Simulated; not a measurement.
## KCdF3, mode at q = (-0.5, -0.5, -0.5) of 97.6i cm⁻¹, pattern of space group no. 74: energy from the parent against largest atomic shift, fitted and tested on a withheld row

System: KCdF3, mode at q = (-0.5, -0.5, -0.5) of 97.6i cm⁻¹, pattern of space group no. 74, 2 K, 2 Cd and 6 F in the cell. Cell as run: a = 6.202, b = 6.202, c = 6.202 Å, angles 90.0, 60.0, 60.0°, 10 atoms. From the study “What KCdF3 (Pm-3m) distorts into”.

Method: DFT PBEsol, scalar-relativistic, plane waves, PAW; PAW set soft_1. Settings shared by all rows: cutoff 420 eV. Each path keeps the symmetry of its pattern, so a lower phase may lie along a pattern not tried.

Computed values, one withheld:

```
largest atomic shift (Å)  energy from the parent (meV/atom)
                       0                               0.00
                    0.04                              -0.21
                    0.08                              -0.84
                    0.14                                  ?
                    0.22                              -5.84
                    0.32                             -10.95
                    0.45                             -16.54
                     0.6                             -15.33
```

**Question.** Choose a law, fit it, and give the withheld energy from the parent (largest atomic shift = 0.14 Å).

**Law.** Measured from the parent, where it is zero, the energy is expanded in even powers of the amplitude, as for a mode whose two signs are alike. In symbols, E = c2 u² + c4 u⁴ + c6 u⁶, with energy from the parent in meV/atom.

**Fit.** Least squares on 6 rows gives c2 = -133.071, c4 = 256.899 and c6 = -15.4028.

```
largest atomic shift (Å)  computed      fit  computed − fit
                    0.04     -0.21   -0.212           0.002
                    0.08     -0.84   -0.841           0.001
                    0.22     -5.84   -5.841           0.001
                    0.32    -10.95  -10.949          -0.001
                    0.45    -16.54  -16.540           0.000
                     0.6    -15.33  -15.330           0.000
```

The quadratic term is negative, so the parent is unstable along this mode; the fit's minimum lies at u = 0.515 Å, 17.5 meV/atom down.

**Prediction.** At largest atomic shift = 0.14 Å the law predicts -2.510 meV/atom. The computed value is -2.51 meV/atom, within one unit of its last digit of the prediction. The row lies between fitted rows, so this is an interpolation. The miss is of the size of the rounding of the printed values.

Wall times in the study that this comes from, which may hold more runs than are used here (PBEsol, KCdF3, cutoff 420 eV), all on 4 threads of Arm Neoverse V1, shared host:

| run | atoms | k-mesh | q-mesh | runs | wall time |
| --- | --- | --- | --- | --- | --- |
| SCF | 5 | 4×4×4 | – | 1 | 1.3 s |
| cell relaxation | 5 | 6×6×6 | – | 1 | 2.8 s |
| cell relaxation | 5 | 8×8×8 | – | 1 | 4.5 s |
| DFPT phonons and Raman tensors | 5 | 8×8×8 | – | 1 | 3.2 min |
| DFPT phonons | 5 | 8×8×8 | 4×4×4 | 3 | 14 to 15 min each |
| SCF | 5 | 8×8×8 | – | 2 | 1.6 s each |
| SCF | 10 | 6×6×6 | – | 24 | 2.9 to 8.6 s each |
| cell relaxation | 10 | 6×6×6 | – | 4 | 10 to 43 s each |
| DFPT phonons | 10 | 6×6×6 | – | 1 | 9.1 min |

[Logs are printed without paths, hosts, clocks, repeated set-up lines and the standing remarks that a program may print on its own settings, such as how far it seeks lower states.]

[Hosts, paths, dates, database ids (printed as entryN), source tags and the programs' standing remarks are cut or masked in the printed files.]
